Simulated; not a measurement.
## AlRu (Pm-3m): pressure against volume, fitted and tested on a withheld row

System: AlRu (Pm-3m), 1 Al and 1 Ru in the cell. From the study “Phonons of AlRu (Pm-3m) against volume”.

Method: DFT PBEsol, scalar-relativistic, plane waves, PAW; PAW set soft_1. Settings shared by all rows: cutoff 420 eV. The runs are without spin polarisation, although the cell has an odd electron count. The PAW files were made for PBE; the program adapts parts of them to the functional of the run, but their partial waves stay those of PBE, an approximation that was not tested in this session. Only the zone centre was solved, so an instability at another wavevector cannot show here.

Each row is one cell with its response, relaxed at fixed volume as far as symmetry leaves anything free; energies are extrapolated to zero smearing, and E0 is that at rest; shape and atoms are relaxed in each cell where symmetry leaves them free; all runs use 16×16×16 k points and Methfessel-Paxton smearing of 0.2 eV.

Computed values, one withheld:

| volume (Å³/atom) | pressure (GPa) |
| --- | --- |
| 11.861 | 29.10 |
| 12.124 | 21.96 |
| 12.388 | 15.55 |
| 12.652 | 9.80 |
| 12.915 | ? |
| 13.047 | 2.26 |
| 13.179 | 0.00 |
| 13.442 | -4.17 |
| 13.706 | -7.91 |
| 13.969 | -11.26 |

**Question.** What pressure should the row at volume = 12.915 Å³/atom hold? Fit a suitable law to the other rows.

**Law.** The bulk modulus is B = −dP/d ln V, and it changes with volume, so the pressure is fitted as a parabola in u = ln(V/13.047). In symbols, P = c0 + c1 u + c2 u², with pressure in GPa.

**Fit.** Least squares on 9 rows gives c0 = 2.2281, c1 = -231.778 and c2 = 517.087.

```csv
volume (Å³/atom),u,computed,fit,computed − fit
11.861,-0.095303,29.10,29.014,0.086
12.124,-0.073371,21.96,22.018,-0.058
12.388,-0.05183,15.55,15.630,-0.080
12.652,-0.030743,9.80,9.842,-0.042
13.047,0,2.26,2.228,0.032
13.179,0.010066,0.00,-0.053,0.053
13.442,0.029826,-4.17,-4.225,0.055
13.706,0.049275,-7.91,-7.937,0.027
13.969,0.068282,-11.26,-11.187,-0.073
```

At V = 13.047, where u = 0, the slope gives B = −dP/d ln V = 232 GPa. The fit crosses zero pressure at u = 0.00983, V = 13.18 Å³/atom.

**Prediction.** At volume = 12.915 Å³/atom, u = -0.010169, so the law predicts 4.638 GPa. The computed value is 4.64 GPa, within one unit of its last digit of the prediction. The row lies between fitted rows, so this is an interpolation. The miss is of the size of the rounding of the printed values.

Wall times in the study that this comes from, which may hold more runs than are used here (PBEsol, AlRu, 2 atoms, cutoff 420 eV), all on 4 threads of Arm Neoverse V2, shared host:

| run | k-mesh | runs | wall time |
| --- | --- | --- | --- |
| cell relaxation | 14×14×14 | 1 | 2.5 s |
| cell relaxation | 16×16×16 | 1 | 2.8 s |
| DFPT phonons | 16×16×16 | 10 | 6.9 to 9 s each |
| SCF | 16×16×16 | 9 | 0.75 to 0.92 s each |

[Logs are printed without paths, hosts, clocks, repeated set-up lines and the standing remarks that a program may print on its own settings, such as how far it seeks lower states.]

[Hosts, paths, dates, database ids (printed as entryN), source tags and the programs' standing remarks are cut or masked in the printed files.]
